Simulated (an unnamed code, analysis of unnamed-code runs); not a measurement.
# The self-interstitial Al_i (6-fold void) in SrAl2S4 (Cccm) at charge +2

One charge state (+2) of a self-interstitial in SrAl2S4 (Cccm), run in a cell of 56 host atoms with 1 Al put in.

Main program and level: unnamed code; plane-wave PAW DFT, PBEsol; relaxation and single points of a defect supercell at fixed charge in a uniform background.

### Step 1. The structure

The cell holds 57 atoms: 8 Sr, 17 Al and 32 S. Its edges and angles: a = 14.695 Å, b = 11.978 Å, c = 11.937 Å, α = 75.8°, β = 52.2°, γ = 52.0°. It derives from SrAl2S4 (space group Cccm). Nearest the centre at fractional (0.111, 0.111, 0.889): Al57 at 0.00 Å, S30 at 2.94 Å, S27 at 2.94 Å, Sr3 at 2.97 Å, Sr2 at 2.97 Å, S46 at 3.04 Å, S45 at 3.04 Å, S44 at 3.21 Å. The cell carries charge +2.

Known beforehand: the electronic dielectric constant, (5.15, 4.65, 4.64), and the static one, (9.32, 8.46, 7.92), from a response run on this crystal (DFPT, PBEsol) at that run's own cell.

The cell's shortest repeat is 11.8 Å.

Spin is on, and the cell's moment is fixed at 1 μB.

### Step 2. Relaxing the atoms, PBEsol

Each atom starts 0.05 Å or so off its site in a random direction: a symmetric start keeps its symmetry, and would miss off-centre moves and Jahn–Teller distortions. Forces are taken at the zone centre alone. The cell holds 2 electrons fewer than the neutral one, with a uniform background that keeps it neutral on the whole. The electron count is odd, so at least one spin is unpaired; this run locks the moment at 1 μB.

Contents of qp2_M1.relax_smeared/input.yaml:

```yaml
crystal:
  lattice:
    - [0.0, 10.36681709, 10.41477452]
    - [5.91708563, 0.0, 10.41477452]
    - [5.91708563, 10.36681709, 0.0]
  atoms:
    - { symbol: Sr, position: [0.375, 0.875, 0.125] }
    - { symbol: Sr, position: [0.375, 0.875, 0.625] }
    - { symbol: Sr, position: [0.875, 0.375, 0.125] }
    - { symbol: Sr, position: [0.875, 0.375, 0.625] }
    - { symbol: Sr, position: [0.125, 0.625, 0.375] }
    - { symbol: Sr, position: [0.125, 0.625, 0.875] }
    - { symbol: Sr, position: [0.625, 0.125, 0.375] }
    - { symbol: Sr, position: [0.625, 0.125, 0.875] }
    - { symbol: Al, position: [0.11860939, 0.88139061, 0.11981368] }
    - { symbol: Al, position: [0.11860939, 0.88139061, 0.61981368] }
    - { symbol: Al, position: [0.61860939, 0.38139061, 0.11981368] }
    - { symbol: Al, position: [0.61860939, 0.38139061, 0.61981368] }
    - { symbol: Al, position: [0.38139061, 0.61860939, 0.38018632] }
    - { symbol: Al, position: [0.38139061, 0.61860939, 0.88018632] }
    - { symbol: Al, position: [0.88139061, 0.11860939, 0.38018632] }
    - { symbol: Al, position: [0.88139061, 0.11860939, 0.88018632] }
    - { symbol: Al, position: [0.36981368, 0.13018632, 0.36860939] }
    - { symbol: Al, position: [0.36981368, 0.13018632, 0.86860939] }
    - { symbol: Al, position: [0.86981368, 0.63018632, 0.36860939] }
    - { symbol: Al, position: [0.86981368, 0.63018632, 0.86860939] }
    - { symbol: Al, position: [0.13018632, 0.36981368, 0.13139061] }
    - { symbol: Al, position: [0.13018632, 0.36981368, 0.63139061] }
    - { symbol: Al, position: [0.63018632, 0.86981368, 0.13139061] }
    - { symbol: Al, position: [0.63018632, 0.86981368, 0.63139061] }
    - { symbol: S, position: [0.32363615, 0.67636385, 0.09106717] }
    - { symbol: S, position: [0.32363615, 0.67636385, 0.59106717] }
    - { symbol: S, position: [0.82363615, 0.17636385, 0.09106717] }
    - { symbol: S, position: [0.82363615, 0.17636385, 0.59106717] }
    - { symbol: S, position: [0.17636385, 0.82363615, 0.40893283] }
    - { symbol: S, position: [0.17636385, 0.82363615, 0.90893283] }
    - { symbol: S, position: [0.67636385, 0.32363615, 0.40893283] }
    - { symbol: S, position: [0.67636385, 0.32363615, 0.90893283] }
    - { symbol: S, position: [0.34106717, 0.15893283, 0.07363615] }
    - { symbol: S, position: [0.34106717, 0.15893283, 0.57363615] }
    - { symbol: S, position: [0.84106717, 0.65893283, 0.07363615] }
    - { symbol: S, position: [0.84106717, 0.65893283, 0.57363615] }
    - { symbol: S, position: [0.15893283, 0.34106717, 0.42636385] }
    - { symbol: S, position: [0.15893283, 0.34106717, 0.92636385] }
    - { symbol: S, position: [0.65893283, 0.84106717, 0.42636385] }
    - { symbol: S, position: [0.65893283, 0.84106717, 0.92636385] }
    - { symbol: S, position: [0.41743096, 0.91743096, 0.33256904] }
    - { symbol: S, position: [0.41743096, 0.91743096, 0.83256904] }
    - { symbol: S, position: [0.91743096, 0.41743096, 0.33256904] }
    - { symbol: S, position: [0.91743096, 0.41743096, 0.83256904] }
    - { symbol: S, position: [0.08256904, 0.08256904, 0.16743096] }
    - { symbol: S, position: [0.08256904, 0.08256904, 0.66743096] }
    - { symbol: S, position: [0.58256904, 0.58256904, 0.16743096] }
    - { symbol: S, position: [0.58256904, 0.58256904, 0.66743096] }
    - { symbol: S, position: [0.08256904, 0.58256904, 0.16743096] }
    - { symbol: S, position: [0.08256904, 0.58256904, 0.66743096] }
    - { symbol: S, position: [0.58256904, 0.08256904, 0.16743096] }
    - { symbol: S, position: [0.58256904, 0.08256904, 0.66743096] }
    - { symbol: S, position: [0.41743096, 0.41743096, 0.33256904] }
    - { symbol: S, position: [0.41743096, 0.41743096, 0.83256904] }
    - { symbol: S, position: [0.91743096, 0.91743096, 0.33256904] }
    - { symbol: S, position: [0.91743096, 0.91743096, 0.83256904] }
    - { symbol: Al, position: [0.110877, 0.110877, 0.889123] }
  host:
    repeats: [1, 1, 1]
    atoms:
      - { symbol: Sr, position: [0.375, 0.875, 0.125] }
      - { symbol: Sr, position: [0.375, 0.875, 0.625] }
      # ... 54 more atoms of the perfect host
total_charge: 2
basis:
  ecutwfc: 420
  xc_grid: 2
hamiltonian:
  xc: pbesol
kpoints:
  mp_grid: { grid: [1, 1, 1] }
magnetization:
  spin_polarized: true
  initial_magnetization: 1
  spin_locking: { lock_magnetization: hard }
scf:
  occupations: { method: fermi_dirac, width: 0.01 }
  max_iter: 80
output:
  forces: true
  charged_corrections:
    epsilon: [5.15, 4.65, 4.64]
    static_epsilon: [9.32, 8.46, 7.92]
    defect_position: [0.110877, 0.110877, 0.889123]
relax:
  f_tol: 0.01
  max_steps: 80
  random_displacement: { amplitude: 0.05, seed: 4302 }
checkpoint:
  write: "../qp2_M1.relax_smeared.run"
  compress: false
  write_wavefunctions: true
  write_every: 100000
```

Command:

```
> dft run input.yaml --threads 4 --pin off --max-ram 7536MiB --backend cpu --events-out ev --progress --plain --runs-dir out
```

Numbers of over 12 decimals in the logs are rounded to 6 here.

The program printed:

```text
[... repeated set-up lines and file paths are left out, and long positions are rounded to six places ...]
Engine: dft, aarch64-unknown-linux-gnu
Pseudopotentials: kind: paw
Pseudopotential: Sr, paw, valence charge 10, recommended cutoff 420 eV (normal), Sr.paw
Pseudopotential: Al, paw, valence charge 3, recommended cutoff 420 eV (normal), Al.paw
Pseudopotential: S, paw, valence charge 6, recommended cutoff 420 eV (normal), S.paw
Functional definition: PBEsol
  exchange = pbesol_x
  correlation = pbesol_c
Crystal: 57 atoms, lattice volume = 1277.713 Å³
Basis set: ecut = 420 eV, 24919 PW (Γ), exchange–correlation on 200×162×160 points (8 copies of the dense FFT grid, shifted against one another)
Bands: 218, of which v1, the nominal top of the filled ones, is band 161 counted from 1 (160 counted from 0)
Symmetry: 1 space group operations
k-points: 1
Non-local potential: Sr, projectors of the file, l = 0: 3, l = 1: 2, l = 2: 2
Non-local potential: Al, projectors of the file, l = 0: 2, l = 1: 2, l = 2: 1
Non-local potential: S, projectors of the file, l = 0: 2, l = 1: 2, l = 2: 2
PAW form: soft (Blöchl's): semilocal exchange-correlation on the pseudo side does not see the compensation charge
PAW frozen core: Sr, regenerated for the run's functional, and the local potential with it (the file was generated under x = pbe(κ = 0.804, μ = 0.219515), c = pbe(β = 0.066725))
PAW frozen core: Al, regenerated for the run's functional, and the local potential with it (the file was generated under x = pbe(κ = 0.804, μ = 0.219515), c = pbe(β = 0.066725))
PAW frozen core: S, regenerated for the run's functional, and the local potential with it (the file was generated under x = pbe(κ = 0.804, μ = 0.219515), c = pbe(β = 0.066725))
PAW one-centre angular grid: Sr, 110 points (default); XC on 64 Gauss nodes
PAW one-centre angular grid: Al, 110 points (default); XC on 64 Gauss nodes
PAW one-centre angular grid: S, 110 points (default); XC on 64 Gauss nodes
Initial density: superposition of atomic densities (chi_scale 0.1, normalization cell, long waves kept (reshape's long-wave potential 0.05 eV rms))
Starting moments: Σ|m| = 1 μB on 57 of 57 sites
Initial wavefunctions: pseudopotential atomic-orbital guess
Functional: x = pbesol(κ = 0.804, μ = 0.123457), c = pbesol(β = 0.046)
SCF iter   1: F=—  HF=-65276.347685 eV  |F-HF|=—  |Δ(HF+E_count)|=         —  Δρ=2.00e-2 (↑1.95e-2 ↓2.00e-2)  dr2=3.59e1  dr2_m=2.80e-2  M=1.000 μB ∫|m|=1.011 μB  β_m=0.30  ethr=3.10e-3  ⟨swp⟩=9.0  Hψ=2572  notcnv=0  defer=34
preconditioner: auto → Resta (q_TF=auto, 2.167 Å⁻¹)  ε∞=4.3  [insulator: Δε(μ)=0.249 eV  Ē_g=9.153 eV  σ=0.010 eV  W_gap=1.00  n_scr=192 (ndim 8)  ℏωp=16.7 eV  f_vac=0.000  D(μ)=0.00/eV (n_scr^D=0)  ε∞_Penn≈4.3]
spin=Collinear: Resta preconditioning applied to the charge; magnetization (m = ρ↑ − ρ↓) channel mixes plain (no charge-response kernel on spin).
SCF iter   2: F=—  HF=-65269.521714 eV  |F-HF|=—  |Δ(HF+E_count)|=    6.83e0  Δρ=1.41e-2 (↑1.38e-2 ↓1.41e-2)  dr2=1.82e1  dr2_m=1.21e-2  M=1.000 μB ∫|m|=1.013 μB  β_m=0.65  ethr=3.10e-3  ⟨swp⟩=4.0  Hψ=844  notcnv=0  defer=104
SCF iter   3: F=—  HF=-65262.672855 eV  |F-HF|=—  |Δ(HF+E_count)|=    6.85e0  Δρ=3.97e-3 (↑2.41e-3 ↓3.97e-3)  dr2=1.08e0  dr2_m=3.16e-2  M=1.000 μB ∫|m|=1.079 μB  β_m=0.82  ethr=3.10e-3  ⟨swp⟩=4.0  Hψ=679  notcnv=0  defer=104
SCF iter   4: F=—  HF=-65262.780125 eV  |F-HF|=—  |Δ(HF+E_count)|=   1.07e-1  Δρ=3.61e-3 (↑1.24e-3 ↓3.61e-3)  dr2=1.09e0  dr2_m=2.87e-2  M=1.000 μB ∫|m|=1.090 μB  β_m=0.70  ethr=3.35e-4  ⟨swp⟩=3.5  Hψ=607  notcnv=0  defer=104
SCF iter   5: F=—  HF=-65262.665952 eV  |F-HF|=—  |Δ(HF+E_count)|=   1.14e-1  Δρ=2.35e-3 (↑5.13e-4 ↓2.35e-3)  dr2=3.87e-1  dr2_m=1.49e-2  M=1.000 μB ∫|m|=1.082 μB  β_m=0.85  ethr=3.35e-4  ⟨swp⟩=4.0  Hψ=353  notcnv=0  defer=104
SCF iter   6: F=—  HF=-65262.649888 eV  |F-HF|=—  |Δ(HF+E_count)|=   1.61e-2  Δρ=1.02e-3 (↑1.99e-4 ↓1.02e-3)  dr2=7.14e-2  dr2_m=2.92e-3  M=1.000 μB ∫|m|=1.055 μB  β_m=0.92  ethr=1.21e-4  ⟨swp⟩=3.5  Hψ=447  notcnv=0  defer=104
SCF iter   7: F=—  HF=-65262.655332 eV  |F-HF|=—  |Δ(HF+E_count)|=   5.44e-3  Δρ=8.90e-4 (↑1.38e-4 ↓8.90e-4)  dr2=4.64e-2  dr2_m=2.35e-3  M=1.000 μB ∫|m|=1.059 μB  β_m=0.80  ethr=2.22e-5  ⟨swp⟩=3.5  Hψ=359  notcnv=0  defer=104
SCF iter   8: F=—  HF=-65262.655573 eV  |F-HF|=—  |Δ(HF+E_count)|=   2.41e-4  Δρ=5.19e-4 (↑7.19e-5 ↓5.19e-4)  dr2=1.78e-2  dr2_m=8.21e-4  M=1.000 μB ∫|m|=1.059 μB  β_m=0.88  ethr=1.44e-5  ⟨swp⟩=3.0  Hψ=338  notcnv=0  defer=104
SCF iter   9: F=—  HF=-65262.655757 eV  |F-HF|=—  |Δ(HF+E_count)|=   1.84e-4  Δρ=1.78e-4 (↑2.65e-5 ↓1.78e-4)  dr2=2.03e-3  dr2_m=8.88e-5  M=1.000 μB ∫|m|=1.056 μB  β_m=0.86  ethr=5.55e-6  ⟨swp⟩=3.0  Hψ=354  notcnv=0  defer=104
SCF iter  10: F=—  HF=-65262.657040 eV  |F-HF|=—  |Δ(HF+E_count)|=   1.28e-3  Δρ=3.09e-5 (↑8.88e-6 ↓3.09e-5)  dr2=6.01e-5  dr2_m=2.38e-6  M=1.000 μB ∫|m|=1.056 μB  β_m=0.93  ethr=6.33e-7  ⟨swp⟩=2.0  Hψ=440  notcnv=0  defer=104
SCF iter  11: F=—  HF=-65262.657060 eV  |F-HF|=—  |Δ(HF+E_count)|=   2.02e-5  Δρ=2.00e-5 (↑5.37e-6 ↓2.00e-5)  dr2=1.79e-5  dr2_m=1.14e-6  M=1.000 μB ∫|m|=1.055 μB  β_m=0.82  ethr=1.87e-8  ⟨swp⟩=2.0  Hψ=506  notcnv=0  defer=104
SCF iter  12: F=—  HF=-65262.657062 eV  |F-HF|=—  |Δ(HF+E_count)|=   1.70e-6  Δρ=1.86e-5 (↑2.14e-6 ↓1.86e-5)  dr2=2.07e-5  dr2_m=1.05e-6  M=1.000 μB ∫|m|=1.055 μB  β_m=0.91  ethr=5.58e-9  ⟨swp⟩=2.0  Hψ=383  notcnv=0  defer=104
SCF iter  13: F=—  HF=-65262.657062 eV  |F-HF|=—  |Δ(HF+E_count)|=   1.95e-7  Δρ=4.15e-6 (↑7.99e-7 ↓4.15e-6)  dr2=9.45e-7  dr2_m=5.14e-8  M=1.000 μB ∫|m|=1.055 μB  β_m=0.88  ethr=7.79e-10  ⟨swp⟩=3.0  Hψ=1088  notcnv=0
SCF iter  14: F=-65262.657062 eV  HF=-65262.657062 eV  |F-HF|=8.73e-11  |Δ(HF+E_count)|=   4.45e-9  Δρ=2.51e-7 (↑1.98e-7 ↓2.51e-7)  dr2=4.20e-9  dr2_m=1.29e-10  M=1.000 μB ∫|m|=1.055 μB  ethr=2.94e-10  ⟨swp⟩=3.0  Hψ=889  notcnv=0
SCF 1 converged in 14 iterations: F = -65262.657062 eV  dr2 = 4.20e-9
  greatest PAW one-centre occupation: 0.986 electrons in one spin orbital (limit 2), on the Sr atom at site 6 (counted from 0), in its partial waves of l = 0
relax step   1: F+E_penalty+E_count = -65262.65706198 eV  Δ(F+E_penalty+E_count) = +0.000e0 eV  max|allowed force component| = 1.674e0 eV/Å  Δτ_max = 0.0000 Å  (14 SCF iters, dr2 threshold 2.50e-6 eV, accepted)
[... the SCF cycles and remarks between the steps are left out from here to the last step ...]
relax step   2: F+E_penalty+E_count = -65263.96163698 eV  Δ(F+E_penalty+E_count) = -1.305e0 eV  max|allowed force component| = 8.625e-1 eV/Å  Δτ_max = 0.1918 Å  (6 SCF iters, dr2 threshold 1.00e-4 eV, accepted)
relax step   3: F+E_penalty+E_count = -65264.63487900 eV  Δ(F+E_penalty+E_count) = -6.732e-1 eV  max|allowed force component| = 5.630e-1 eV/Å  Δτ_max = 0.1962 Å  (6 SCF iters, dr2 threshold 4.65e-5 eV, accepted)
relax step   4: F+E_penalty+E_count = -65264.80595528 eV  Δ(F+E_penalty+E_count) = -1.711e-1 eV  max|allowed force component| = 4.310e-1 eV/Å  Δτ_max = 0.2000 Å  (6 SCF iters, dr2 threshold 8.41e-5 eV, accepted)
relax step   5: F+E_penalty+E_count = -65264.93287901 eV  Δ(F+E_penalty+E_count) = -1.269e-1 eV  max|allowed force component| = 1.196e-1 eV/Å  Δτ_max = 0.1937 Å  (6 SCF iters, dr2 threshold 7.92e-5 eV, accepted)
relax step   6: F+E_penalty+E_count = -65264.95146298 eV  Δ(F+E_penalty+E_count) = -1.858e-2 eV  max|allowed force component| = 1.511e-1 eV/Å  Δτ_max = 0.2000 Å  (7 SCF iters, dr2 threshold 1.10e-6 eV, accepted)
relax step   7: F+E_penalty+E_count = -65264.97544245 eV  Δ(F+E_penalty+E_count) = -2.398e-2 eV  max|allowed force component| = 4.104e-2 eV/Å  Δτ_max = 0.0926 Å  (6 SCF iters, dr2 threshold 1.76e-6 eV, accepted)
relax step   8: F+E_penalty+E_count = -65264.97727168 eV  Δ(F+E_penalty+E_count) = -1.829e-3 eV  max|allowed force component| = 2.142e-2 eV/Å  Δτ_max = 0.0166 Å  (6 SCF iters, dr2 threshold 1.24e-7 eV, accepted)
SCF iter   1: F=—  HF=-65264.976786 eV  |F-HF|=—  |Δ(HF+E_count)|=         —  Δρ=1.03e-4 (↑1.01e-4 ↓1.03e-4)  dr2=8.27e-4  dr2_m=3.99e-6  M=1.000 μB ∫|m|=1.058 μB  β_m=0.30  ethr=3.06e-6  ⟨swp⟩=6.0  Hψ=1168  notcnv=0  defer=102
SCF iter   2: F=—  HF=-65264.976699 eV  |F-HF|=—  |Δ(HF+E_count)|=   8.70e-5  Δρ=7.25e-5 (↑7.11e-5 ↓7.25e-5)  dr2=3.63e-4  dr2_m=2.01e-6  M=1.000 μB ∫|m|=1.058 μB  β_m=0.60  ethr=2.58e-7  ⟨swp⟩=1.0  Hψ=502  notcnv=0  defer=102
SCF iter   3: F=—  HF=-65264.976617 eV  |F-HF|=—  |Δ(HF+E_count)|=   8.26e-5  Δρ=1.40e-5 (↑1.36e-5 ↓1.40e-5)  dr2=8.18e-6  dr2_m=9.03e-8  M=1.000 μB ∫|m|=1.058 μB  β_m=0.69  ethr=1.13e-7  ⟨swp⟩=2.0  Hψ=638  notcnv=0  defer=102
SCF iter   4: F=—  HF=-65264.977745 eV  |F-HF|=—  |Δ(HF+E_count)|=   1.13e-3  Δρ=3.44e-6 (↑3.38e-6 ↓3.44e-6)  dr2=6.14e-7  dr2_m=1.59e-8  M=1.000 μB ∫|m|=1.058 μB  β_m=0.75  ethr=2.55e-9  ⟨swp⟩=2.5  Hψ=650  notcnv=0  defer=102
iter 5 did not close the SCF: its close was put off for a magnetic moment that had not settled (scf_convergence_deferred on its scf_iter line)
SCF iter   5: F=-65264.977746 eV  HF=-65264.977745 eV  |F-HF|=2.96e-8  |Δ(HF+E_count)|=   2.11e-7  Δρ=1.04e-6 (↑1.04e-6 ↓9.44e-7)  dr2=4.91e-8  dr2_m=1.83e-9  M=1.000 μB ∫|m|=1.058 μB  β_m=0.87  ethr=3.12e-11  ⟨swp⟩=4.5  Hψ=1280  notcnv=0
SCF iter   6: F=-65264.977746 eV  HF=-65264.977746 eV  |F-HF|=6.48e-10  |Δ(HF+E_count)|=   3.78e-8  Δρ=2.98e-7 (↑2.98e-7 ↓2.88e-7)  dr2=7.88e-9  dr2_m=6.04e-11  M=1.000 μB ∫|m|=1.058 μB  ethr=1.53e-11  ⟨swp⟩=2.0  Hψ=1106  notcnv=0
SCF 9 converged in 6 iterations: F = -65264.977746 eV  dr2 = 7.88e-9
relax step   9: F+E_penalty+E_count = -65264.97774552 eV  Δ(F+E_penalty+E_count) = -4.738e-4 eV  max|allowed force component| = 4.973e-3 eV/Å  Δτ_max = 0.0105 Å  (6 SCF iters, accepted)
NSCF: frozen V_eff on 1 k-points
the band table was solved once a step of the walk had ended and its energy, with any forces and stress, was formed, with the checks that follow a solve (2180 applications of the Hamiltonian). They found nothing against the state; [...]
SCF converged after 6 iterations
Stability checked in part: among states of this total moment the steps that led to this state did not find it unstable. No probe was made; neither looks for a lower state of another moment (fixed_total_moment; see scf.lower_state_search)
Magnetization: 1.0000 μB (161.0000 up, 160.0000 down)
Absolute magnetization: 1.0578 μB (∫|ρ↑−ρ↓|, with the PAW one-centre terms)
Spin contamination: 0.0030 ħ² per cell (⟨S²⟩ above its minimum at these occupations)
Per-site moments (μB) at R_I (Å): [(0.000505339, 1.244703), (0.00454183, 1.213645), (0.00449355, 1.212983), [... 54 left out ...]
Free energy (F): -65264.977746 eV
Harris-Foulkes:  -65264.977746 eV  (|F-HF|=6.48e-10)
Internal energy: -65264.977746 eV  (E = F + TS)
E sigma→0 (E₀):  -65264.977746 eV
Fermi energy:    5.979318 (↑ 6.863394, ↓ 5.521378) eV
--- Per-component energies (eV) ---
  E_band       = -937.323333
  E_kinetic    = 5782.249175
  E_local      = -10136.430662  (includes V_loc(G=0)·N_el)
  E_nonlocal   = 2708.718583
  E_hartree    = 2925.761101
  E_xc         = -5122.700565
  E_vxc        = -4588.827932  (∫ρ·V_xc dr)
  E_paw        = -47580.634595  (= ΣΔE_a)
  E_vpaw       = -554.554694  (= ΣTr[D̂ρ^β])
  E_aug_tail   = -0.000001  (compensation charges beyond the density's cutoff)
  E_ewald      = -13845.323301
  E_core_change = 3.382520  (= ΣΔE_core)
  E_smearing   = -0.000000  (= −TS)
  E_closure    = 0.000000  (closes the sum)
  E_deformation_potential = 24.966426  (in the stress; not in F)
  Σ components = -65264.977746   (vs F -65264.977746, Δ=0.00e0)
--- Forces (eV/Å), atoms counted from 1 ---
  atom   1  Sr     0.00127972     0.00026076     0.00084644
  atom   2  Sr     0.00252811    -0.00066324     0.00284987
  atom   3  Sr    -0.00229927     0.00104964     0.00141916
  [... 12 atoms left out ...]
  atom  16  Al    -0.00161372    -0.00418624    -0.00375548
  [... 10 atoms left out ...]
  atom  27  S      0.00132465    -0.00112744     0.00045925
  [... 2 atoms left out ...]
  atom  30  S      0.00017469    -0.00110364    -0.00206311
  [... 11 atoms left out ...]
  atom  42  S      0.00052799     0.00026433    -0.00274876
  [... 1 atom left out ...]
  atom  44  S      0.00031277    -0.00002127    -0.00266408
  atom  45  S      0.00068437    -0.00382994     0.00072986
  atom  46  S     -0.00089143     0.00497347     0.00089419
  [... 10 atoms left out ...]
  atom  57  Al    -0.00205588    -0.00142024     0.00381582
  max |Σ_I F_I| component: 2.56e-5 eV/Å
--- Charged-cell corrections in eV (Makov–Payne, q = +2.000 e, ε = [9.320, 8.460, 7.920]) ---
  F (periodic)     = -65264.977746  (uncorrected; the corrections below are reported, never added to it)
  E_corr1          = +0.892876  (monopole, q²α_M/2ε̄L, of the cell on which ε is isotropic)
  F Makov-Payne    = -65264.084869  (F + E_corr1; no measured alignment; for a localised charge, not one spread in a band: unchecked)
  no potential alignment in this run, which stands beside a crystal: run the host's input off dft write-host-input, and read the two finished runs by dft place-levels (neither reads a slab, a wire or a sheet, whose cell leaves a vacuum)
--- Band table (eV) ---
  k-point 0 ↑: bands = ["-28.8438", "-28.8410", "-28.8352", "-28.8309", [... 210 left out ...] "10.8061", "10.8273", "10.8748", "10.9144"]
  k-point 0 ↓: bands = ["-28.8434", "-28.8406", "-28.8326", "-28.8282", [... 210 left out ...] "10.8141", "10.8337", "10.8827", "10.9230"]
--- Relaxed structure (9 steps of the walk, 9 accepted, 0 SCFs on fresh bases) ---
  F+E_penalty+E_count = -65264.97774552 eV   max|allowed force component| = 4.973e-3 eV/Å
  atoms:
    - { symbol: Sr, position: [0.379581, 0.875228, 0.118237] }
    - { symbol: Sr, position: [0.407186, 0.855316, 0.593327] }
    - { symbol: Sr, position: [0.855236, 0.407443, 0.145148] }
    [... 12 atoms left out ...]
    - { symbol: Al, position: [0.867475, 0.116262, 0.882332] }
    [... 10 atoms left out ...]
    - { symbol: S, position: [0.827689, 0.169100, 0.086660] }
    [... 2 atoms left out ...]
    - { symbol: S, position: [0.169590, 0.827103, 0.917460] }
    [... 11 atoms left out ...]
    - { symbol: S, position: [0.413352, 0.919716, 0.827915] }
    [... 1 atom left out ...]
    - { symbol: S, position: [0.919934, 0.413199, 0.839854] }
    - { symbol: S, position: [0.077957, 0.081719, 0.145855] }
    - { symbol: S, position: [0.082378, 0.077647, 0.694773] }
    [... 10 atoms left out ...]
    - { symbol: Al, position: [0.076273, 0.075547, 0.925408] }
```

Run time: 89 s. Hardware: 4 threads of Arm Neoverse V2, shared host; peak memory 2.1 GiB; 5.8 min of CPU time.

The steps of the relaxation:

```tsv
step	energy less that of the first step (eV)	largest force component (eV/Å)
1	0.0000	1.6744
2	-1.3046	0.8625
3	-1.9778	0.5630
4	-2.1489	0.4310
5	-2.2758	0.1196
6	-2.2944	0.1511
7	-2.3184	0.0410
8	-2.3202	0.0214
9	-2.3207	0.0050
```

The atoms that moved most (Å, from the sites as typed, ahead of the random displacement, the mean shift of all atoms taken out):

```tsv
atom	dx	dy	dz	length
Al57	0.004	0.011	-0.726	0.726
Sr3	0.310	-0.002	0.135	0.338
Sr2	-0.305	-0.001	0.133	0.333
S45	-0.134	-0.277	-0.054	0.313
S46	0.131	0.275	-0.051	0.309
Al9	0.000	0.131	-0.173	0.217
Al16	-0.002	-0.128	-0.167	0.210
S55	0.072	0.074	-0.050	0.114
```

The largest force component ends at 0.0050 eV/Å, within the tolerance of 0.01 eV/Å. The energy fell by 2.32 eV, counted from the randomly displaced start.

Neighbours of Al57 at the end:

```tsv
atom	distance (Å)
S30	2.386
S27	2.387
S45	2.666
S46	2.693
Al9	3.131
Al16	3.144
S42	3.461
Sr3	3.462
Sr2	3.465
S44	3.476
```

(Part 1 of 2 ends here.)

[Logs are printed without paths, hosts, clocks, repeated set-up lines and the standing remarks that a program may print on its own settings, such as how far it seeks lower states.]

[Hosts, paths, dates, database ids (printed as entryN), source tags and the programs' standing remarks are cut or masked in the printed files.]

[A defect's name tells the site on which it was built; relaxed atoms can leave that site.]

[For some hosts the program warned that the k-mesh of the response run may be too coarse for force constants and the static dielectric constant; such warnings are not shown here.]
